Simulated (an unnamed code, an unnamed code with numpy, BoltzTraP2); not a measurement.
# GaN: deformation potentials from strained cells

Wanted: volume and shear deformation potentials of GaN, with elastic constants from the same runs. The cell was relaxed beforehand at this level; its volume lies 6.2 % under that of the starting entry.

Calculated with the unnamed code; DFT LDA, scalar-relativistic, plane waves, PAW.

This is a report of a sequence of runs, with most program output left out.

## 1. Starting point

Symmetry: Fm-3m, No. 225, cubic system. The conventional cell has a = 4.181 Å, b = 4.181 Å, c = 4.181 Å, α = 90.00°, β = 90.00°, γ = 90.00°. Nearest to Ga lie 6 N at 2.09 Å. Nearest to N lie 6 Ga at 2.09 Å. Farther neighbours and most contacts between anions are not listed.

## 2. Tighter thresholds

The runs that follow take small differences, which need a base closer to rest than an ordinary relaxation gives.

input.yaml reads:

```yaml
crystal:
  lattice:
    - [0.0, 2.0905020402, 2.0905020402]
    - [2.0905020402, 0.0, 2.0905020402]
    - [2.0905020402, 2.0905020402, 0.0]
  atoms:
    - { symbol: Ga, position: [0.0, 0.0, 0.0] }
    - { symbol: "N", position: [0.5, 0.5, 0.5] }
kpoints:
  mp_grid: { grid: [14, 14, 14] }
hamiltonian:
  xc: lda
scf:
  occupations: { method: fixed }
output:
  forces: true
  stress: true
  eigenvalues: true
relax:
  adjacent_minimum: "off"
  f_tol: 0.001
  max_steps: 60
  cell: { stress_tol: 0.01 }
```

Launch:

```console
> dft run input.yaml --threads 2 --pin off --max-ram 5120MiB --backend cpu --events-out ev --progress --plain --runs-dir out
```

The job ended after 1.1 s (2 threads of Intel Xeon 6975P-C (Granite Rapids), shared host; peak memory 0.35 GiB).

Little changed from the start: no atom moved by 0.005 Å and no cell edge by 0.1 %.

This step gave:

```
free energy                         : -4081.2131 eV
pressure                            : -0.004683 GPa
energy per atom                     : -2040.6065 eV
volume per atom                     : 9.136 Å³
VBM k                               : 0, 0.1429, -0.2143
CBM k                               : 0, -0.5, -0.5
gap on the ground-state mesh        : 0.6011 eV
direct gap on the ground-state mesh : 3.222 eV
```

## 3. Effective masses

The curvature is taken from levels at small steps around each extremum, in 13 directions and at two step lengths.

input.yaml, the sections that differ from step 2:

```yaml
scf:
  occupations: { method: gaussian, width: 0.01 }
  n_extra_bands: 8
output:
  eigenvalues: true
  eigenstates:
    kpoints:
      - [0.0, -0.5, -0.5]
      - [0.0, -0.49733829, -0.49733829]
      - [0.00266171, -0.5, -0.49733829]
      - [0.00266171, -0.49733829, -0.5]
      - [0.001882113, -0.498117887, -0.496235774]
      - [-0.001882113, -0.498117887, -0.5]
      - [0.001882113, -0.496235774, -0.498117887]
      - [-0.001882113, -0.5, -0.498117887]
      [... 98 more points cut here ...]
checkpoint:
  read: start.run
  write: ck
  compress: false
  write_wavefunctions: false
  write_every: 100000
# crystal, kpoints, hamiltonian: as in step 2
# relax: removed
```

Run time: 0.97 s. Hardware: 2 threads; peak memory 0.35 GiB; 1.7 s of CPU time.

Numbers from this step:

```
gap                             : 0.5919 eV
least direct gap at the extrema : 3.798 eV
```

Principal masses from central differences at 0.008 and 0.03 1/Å; none where several bands meet, where no mass tensor could be fitted or where the gap at the point is too small for a parabola. Band extrema:

| band | point | k1 | k2 | k3 | valleys in the zone | degeneracy | E - E_VBM (eV) | direct gap there (eV) | m1 (m_e) | m2 (m_e) | m3 (m_e) | DOS mass of one valley (m_e) | conductivity mass (m_e) | non-parabolicity (1/eV) |
| --- | --- | --- | --- | --- | --- | --- | --- | --- | --- | --- | --- | --- | --- | --- |
| conduction | X | 0 | -0.5 | -0.5 | 3 | 1 | 0.5919 | 3.798 | 0.182 | 0.182 | 0.48 | 0.252 | 0.23 | - |
| valence | Γ-K 0.47 | 0 | 0.177 | -0.177 | 12 | 1 | 0 | 6.265 | 0.28 | 1.05 | 4.5 | 1.1 | 0.631 | - |

The refined gap is 0.592 eV, 9 meV under the value on the ground-state mesh, which misses an extremum.

## 4. Strained cell: uniform, +0.5 %

Uniform scaling of the cell gives the volume potentials and the stiffness against it.

The cell differs from the one that the last finished run ended in (a 2.956 → 2.971 Å, b 2.956 → 2.971 Å, c 2.956 → 2.971 Å).

input.yaml reads:

```yaml
crystal:
  lattice:
    - [0.0, 2.1009545504, 2.1009545504]
    - [2.1009545504, 0.0, 2.1009545504]
    - [2.1009545504, 2.1009545504, 0.0]
  atoms:
    - { symbol: Ga, position: [0.0, 0.0, 0.0] }
    - { symbol: "N", position: [0.5, 0.5, 0.5] }
kpoints:
  mp_grid: { grid: [10, 10, 10] }
hamiltonian:
  xc: lda
scf:
  occupations: { method: gaussian, width: 0.01 }
  n_extra_bands: 6
output:
  forces: true
  stress: true
  eigenvalues: true
  eigenstates:
    kpoints:
      - [0.0, 0.5, 0.5]
      - [0.5, 0.0, 0.5]
      - [0.5, 0.5, 0.0]
      - [0.0, -0.177045297, 0.177045297]
      - [-0.177045297, 0.0, 0.177045297]
      - [-0.177045297, 0.177045297, 0.0]
      - [-0.177045297, -0.354090595, -0.177045297]
      - [-0.177045297, -0.177045297, -0.354090595]
      - [-0.354090595, -0.177045297, -0.177045297]
  write_potential: true
  volumetric_format: npy
```

Run time: 0.51 s. Hardware: 2 threads; peak memory 0.33 GiB.

From the run's Fermi level; bands 1 to 9 are filled. Levels at the listed points:

| k1 | k2 | k3 | band 7 (eV) | band 8 (eV) | band 9 (eV) | band 10 (eV) | band 11 (eV) | band 12 (eV) |
| --- | --- | --- | --- | --- | --- | --- | --- | --- |
| 0 | 0.5 | 0.5 | -7.548 | -3.379 | -3.379 | 0.2661 | 7.536 | 11.71 |
| 0.5 | 0 | 0.5 | -7.548 | -3.379 | -3.379 | 0.2661 | 7.536 | 11.71 |
| 0.5 | 0.5 | 0 | -7.548 | -3.379 | -3.379 | 0.2661 | 7.536 | 11.71 |
| 0 | -0.177 | 0.177 | -5.019 | -2.56 | -0.2287 | 5.887 | 8.544 | 9.701 |
| -0.177 | 0 | 0.177 | -5.019 | -2.56 | -0.2287 | 5.887 | 8.544 | 9.701 |
| -0.177 | 0.177 | 0 | -5.019 | -2.56 | -0.2287 | 5.887 | 8.544 | 9.701 |
| -0.177 | -0.3541 | -0.177 | -5.019 | -2.56 | -0.2287 | 5.887 | 8.544 | 9.701 |
| -0.177 | -0.177 | -0.3541 | -5.019 | -2.56 | -0.2287 | 5.887 | 8.544 | 9.701 |
| -0.3541 | -0.177 | -0.177 | -5.019 | -2.56 | -0.2287 | 5.887 | 8.544 | 9.701 |

The pressure is -3.61 GPa.

The run ends at a pressure of -3.61 GPa.

## 5. Strained cell: uniform, -0.5 %

The opposite sign, so that central differences cancel the even orders.

The cell differs from the one that the last finished run ended in (a 2.971 → 2.942 Å, b 2.971 → 2.942 Å, c 2.971 → 2.942 Å).

Edit input.yaml of step 4 so:

```diff
@@ -2,5 +2,5 @@
   lattice:
-    - [0.0, 2.1009545504, 2.1009545504]
-    - [2.1009545504, 0.0, 2.1009545504]
-    - [2.1009545504, 2.1009545504, 0.0]
+    - [0.0, 2.08004953, 2.08004953]
+    - [2.08004953, 0.0, 2.08004953]
+    - [2.08004953, 2.08004953, 0.0]
   atoms:
```

The job ended after 0.48 s (2 threads; peak memory 0.33 GiB).

From the run's Fermi level; bands 1 to 9 are filled. Levels at the listed points:

```csv
k1,k2,k3,band 7 (eV),band 8 (eV),band 9 (eV),band 10 (eV),band 11 (eV),band 12 (eV)
0,0.5,0.5,-7.885,-3.592,-3.592,0.3633,7.47,11.91
0.5,0,0.5,-7.885,-3.592,-3.592,0.3633,7.47,11.91
0.5,0.5,0,-7.885,-3.592,-3.592,0.3633,7.47,11.91
0,-0.177,0.177,-5.15,-2.741,-0.3265,6.088,8.691,9.733
-0.177,0,0.177,-5.15,-2.741,-0.3265,6.088,8.691,9.733
-0.177,0.177,0,-5.15,-2.741,-0.3265,6.088,8.691,9.733
-0.177,-0.3541,-0.177,-5.15,-2.741,-0.3265,6.088,8.691,9.733
-0.177,-0.177,-0.3541,-5.15,-2.741,-0.3265,6.088,8.691,9.733
-0.3541,-0.177,-0.177,-5.15,-2.741,-0.3265,6.088,8.691,9.733
```

The pressure is 3.87 GPa.

The run ends at a pressure of 3.87 GPa.

## 6. Strained cell: along z, +0.5 %

A stretch along z lowers the symmetry: it can split degenerate edges and shift valleys on the z axis against those on x and y.

The cell differs from the one that the last finished run ended in (a 2.942 → 2.964 Å, b 2.942 → 2.964 Å, c 2.942 → 2.956 Å).

Edit input.yaml of step 5 so:

```diff
@@ -2,5 +2,5 @@
   lattice:
-    - [0.0, 2.08004953, 2.08004953]
-    - [2.08004953, 0.0, 2.08004953]
-    - [2.08004953, 2.08004953, 0.0]
+    - [0.0, 2.0905020402, 2.1009545504]
+    - [2.0905020402, 0.0, 2.1009545504]
+    - [2.0905020402, 2.0905020402, 0.0]
   atoms:
```

Elapsed: 0.73 s, on 2 threads; peak memory 0.35 GiB; 1.3 s of CPU time.

From the run's Fermi level; bands 1 to 9 are filled. Levels at the listed points:

```
     k1       k2       k3  band 7 (eV)  band 8 (eV)  band 9 (eV)  band 10 (eV)  band 11 (eV)  band 12 (eV)
      0      0.5      0.5       -7.651       -3.491        -3.42        0.2833         7.498          11.8
    0.5        0      0.5       -7.651       -3.491        -3.42        0.2833         7.498          11.8
    0.5      0.5        0       -7.664       -3.425       -3.425         0.339         7.558         11.74
      0   -0.177    0.177        -5.04        -2.63      -0.2614         5.956         8.571         9.741
 -0.177        0    0.177        -5.04        -2.63      -0.2614         5.956         8.571         9.741
 -0.177    0.177        0       -5.095        -2.59       -0.251          5.96         8.641         9.665
 -0.177  -0.3541   -0.177        -5.04        -2.63      -0.2614         5.956         8.571         9.741
 -0.177   -0.177  -0.3541       -5.095        -2.59       -0.251          5.96         8.641         9.665
-0.3541   -0.177   -0.177        -5.04        -2.63      -0.2614         5.956         8.571         9.741
```

At this level the gap is 0.57 eV on the k-mesh of the self-consistent run, which can miss the band edges.

## 7. Strained cell: along z, -0.5 %

The same strain reversed: the difference of the two runs gives the linear term.

The cell differs from the one that the last finished run ended in (a 2.964 → 2.949 Å, b 2.964 → 2.949 Å, γ 59.8 → 60.2°).

Edit input.yaml of step 6 so:

```diff
@@ -2,4 +2,4 @@
   lattice:
-    - [0.0, 2.0905020402, 2.1009545504]
-    - [2.0905020402, 0.0, 2.1009545504]
+    - [0.0, 2.0905020402, 2.08004953]
+    - [2.0905020402, 0.0, 2.08004953]
     - [2.0905020402, 2.0905020402, 0.0]
```

Wall time 0.71 s (2 threads); peak memory 0.35 GiB.

From the run's Fermi level; bands 1 to 9 are filled. Levels at the listed points:

| k1 | k2 | k3 | band 7 (eV) | band 8 (eV) | band 9 (eV) | band 10 (eV) | band 11 (eV) | band 12 (eV) |
| --- | --- | --- | --- | --- | --- | --- | --- | --- |
| 0 | 0.5 | 0.5 | -7.76 | -3.53 | -3.457 | 0.3654 | 7.529 | 11.84 |
| 0.5 | 0 | 0.5 | -7.76 | -3.53 | -3.457 | 0.3654 | 7.529 | 11.84 |
| 0.5 | 0.5 | 0 | -7.747 | -3.525 | -3.525 | 0.3089 | 7.468 | 11.9 |
| 0 | -0.177 | 0.177 | -5.108 | -2.651 | -0.2748 | 6.038 | 8.678 | 9.713 |
| -0.177 | 0 | 0.177 | -5.108 | -2.651 | -0.2748 | 6.038 | 8.678 | 9.713 |
| -0.177 | 0.177 | 0 | -5.053 | -2.691 | -0.2852 | 6.034 | 8.611 | 9.789 |
| -0.177 | -0.3541 | -0.177 | -5.108 | -2.651 | -0.2748 | 6.038 | 8.678 | 9.713 |
| -0.177 | -0.177 | -0.3541 | -5.053 | -2.691 | -0.2852 | 6.034 | 8.611 | 9.789 |
| -0.3541 | -0.177 | -0.177 | -5.108 | -2.651 | -0.2748 | 6.038 | 8.678 | 9.713 |

The run ends at a pressure of 1.26 GPa.

## 8. Strained cell: shear along [111], +0.5 %

A shear along [111] gives the trigonal potential and C44.

The cell differs from the one that the last finished run ended in (a 2.949 → 2.971 Å, b 2.949 → 2.971 Å, c 2.956 → 2.971 Å, α 59.9 → 59.3°, β 59.9 → 59.3°, γ 60.2 → 59.3°).

Edit input.yaml of step 7 so:

```diff
@@ -2,5 +2,5 @@
   lattice:
-    - [0.0, 2.0905020402, 2.08004953]
-    - [2.0905020402, 0.0, 2.08004953]
-    - [2.0905020402, 2.0905020402, 0.0]
+    - [0.0209050204, 2.1009545504, 2.1009545504]
+    - [2.1009545504, 0.0209050204, 2.1009545504]
+    - [2.1009545504, 2.1009545504, 0.0209050204]
   atoms:
```

It took 0.84 s on 2 threads; peak memory 0.36 GiB.

From the run's Fermi level; bands 1 to 9 are filled. Levels at the listed points:

```
     k1       k2       k3  band 7 (eV)  band 8 (eV)  band 9 (eV)  band 10 (eV)  band 11 (eV)  band 12 (eV)
      0      0.5      0.5       -7.735       -3.601       -3.404        0.2916         7.489         11.78
    0.5        0      0.5       -7.735       -3.601       -3.404        0.2916         7.489         11.78
    0.5      0.5        0       -7.735       -3.601       -3.404        0.2916         7.489         11.78
      0   -0.177    0.177       -5.063       -2.647      -0.3392         5.915         8.532         9.689
 -0.177        0    0.177       -5.063       -2.647      -0.3392         5.915         8.532         9.689
 -0.177    0.177        0       -5.063       -2.647      -0.3392         5.915         8.532         9.689
 -0.177  -0.3541   -0.177       -5.148       -2.687      -0.2529         6.005         8.663         9.694
 -0.177   -0.177  -0.3541       -5.148       -2.687      -0.2529         6.005         8.663         9.694
-0.3541   -0.177   -0.177       -5.148       -2.687      -0.2529         6.005         8.663         9.694
```

The run ends at a pressure of 0.02 GPa.

## 9. Strained cell: shear along [111], -0.5 %

The cell differs from the one that the last finished run ended in (a 2.971 → 2.942 Å, b 2.971 → 2.942 Å, c 2.971 → 2.942 Å, α 59.3 → 60.7°, β 59.3 → 60.7°, γ 59.3 → 60.7°).

Edit input.yaml of step 8 so:

```diff
@@ -2,5 +2,5 @@
   lattice:
-    - [0.0209050204, 2.1009545504, 2.1009545504]
-    - [2.1009545504, 0.0209050204, 2.1009545504]
-    - [2.1009545504, 2.1009545504, 0.0209050204]
+    - [-0.0209050204, 2.08004953, 2.08004953]
+    - [2.08004953, -0.0209050204, 2.08004953]
+    - [2.08004953, 2.08004953, -0.0209050204]
   atoms:
```

Wall time 0.91 s (2 threads); peak memory 0.36 GiB; 1.6 s of CPU time.

From the run's Fermi level; bands 1 to 9 are filled. Levels at the listed points:

```csv
k1,k2,k3,band 7 (eV),band 8 (eV),band 9 (eV),band 10 (eV),band 11 (eV),band 12 (eV)
0,0.5,0.5,-7.734,-3.602,-3.403,0.2916,7.489,11.78
0.5,0,0.5,-7.734,-3.602,-3.403,0.2916,7.489,11.78
0.5,0.5,0,-7.734,-3.602,-3.403,0.2916,7.489,11.78
0,-0.177,0.177,-5.142,-2.693,-0.2531,6.004,8.668,9.665
-0.177,0,0.177,-5.142,-2.693,-0.2531,6.004,8.668,9.665
-0.177,0.177,0,-5.142,-2.693,-0.2531,6.004,8.668,9.665
-0.177,-0.3541,-0.177,-5.07,-2.641,-0.3388,5.918,8.527,9.724
-0.177,-0.177,-0.3541,-5.07,-2.641,-0.3388,5.918,8.527,9.724
-0.3541,-0.177,-0.177,-5.07,-2.641,-0.3388,5.918,8.527,9.724
```

The run ends at a pressure of 0.01 GPa.

## 10. Deformation potentials

Levels of different cells share no zero. Differences between bands need none; single edges are taken against the potential at the nuclei.

This step: DFT LDA, scalar-relativistic, plane waves, PAW (unnamed code with numpy post-processing).

Numbers from this step:

* bulk modulus: 249.3 GPa
* conduction volume potential: -5.733 eV, from the electrostatic potential at the nuclei
* valence volume potential: 0.764 eV, from the electrostatic potential at the nuclei
* C11: 385.6 GPa
* C12: 180.8 GPa
* C44: 228.1 GPa
* Ξu of the X valleys: 11.22 eV, Herring-Vogt Xi_u of that conduction valley
* volume deformation potential of the gap: -6.498 eV, dE_gap/dlnV
* pressure coefficient of the gap: 26.1 meV/GPa

Central differences at +-0.005; hydro per unit volume strain; trig: xy = yz = xz; mean over a degenerate set; potential at the nuclei: smooth potential under a Gaussian of 0.2 Å, mean over atoms; neither reference gives absolute potentials. Deformation, by row:

```csv
strain,band,point,kx (Å⁻¹),ky (Å⁻¹),kz (Å⁻¹),"dE/d(strain), from the electrostatic potential at the nuclei (eV)",the same from the deepest semicore band (eV),lowest branch less the mean (eV),highest branch less the mean (eV)
hydro,conduction,X,-1.503,0,0,-5.733,-,-,-
hydro,valence,Γ-K 0.47,0,0.532,-0.532,0.764,-,-,-
zz,conduction,X,-1.503,0,0,-9.474,-,-,-
zz,conduction,X,0,0,-1.503,1.745,-,-,-
zz,valence,Γ-K 0.47,0,0.532,-0.532,0.083,-,-,-
zz,valence,Γ-K 0.47,0.532,-0.532,0,2.16,-,-,-
trig,conduction,X,-1.503,0,0,0.011,-,-,-
trig,valence,Γ-K 0.47,0,0.532,-0.532,-8.589,-,-,-
trig,valence,Γ-K 0.47,-0.532,0,-0.532,8.606,-,-,-
```

One per cent more volume, by uniform scaling, moves the gap of 0.59 eV by -65 meV.

## 11. Results

```
bulk modulus                            : 249.3 GPa
conduction volume potential             : -5.733 eV, from the electrostatic potential at the nuclei
valence volume potential                : 0.764 eV, from the electrostatic potential at the nuclei
C11                                     : 385.6 GPa
C12                                     : 180.8 GPa
C44                                     : 228.1 GPa
Ξu of the X valleys                     : 11.22 eV, Herring-Vogt Xi_u of that conduction valley
volume deformation potential of the gap : -6.498 eV, dE_gap/dlnV
pressure coefficient of the gap         : 26.1 meV/GPa
```

In words: The gap changes by -6.50 eV per unit of uniform volume strain, and by 26 meV per GPa of hydrostatic pressure. Uniform shrinking of the cell opens the gap. A stretch along a cube axis splits the equivalent conduction valleys, which repopulates them and changes the conductivity mass. Differences between bands need no reference. Shifts of a single edge depend on the reference, and the one used here is not absolute. Spin–orbit coupling is left out, which can shift and split bands of the heavier elements. Heavy hole masses rest on level differences of a few meV, which the changing plane-wave count disturbs at this cutoff; they can be off by a quarter.

[Launcher and loader lines and one remark on files are left out of these logs.]

[Logs are printed without paths, hosts, clocks, repeated set-up lines and the standing remarks that a program may print on its own settings, such as how far it seeks lower states.]

[Hosts, paths, dates, database ids (printed as entryN), source tags and the programs' standing remarks are cut or masked in the printed files.]
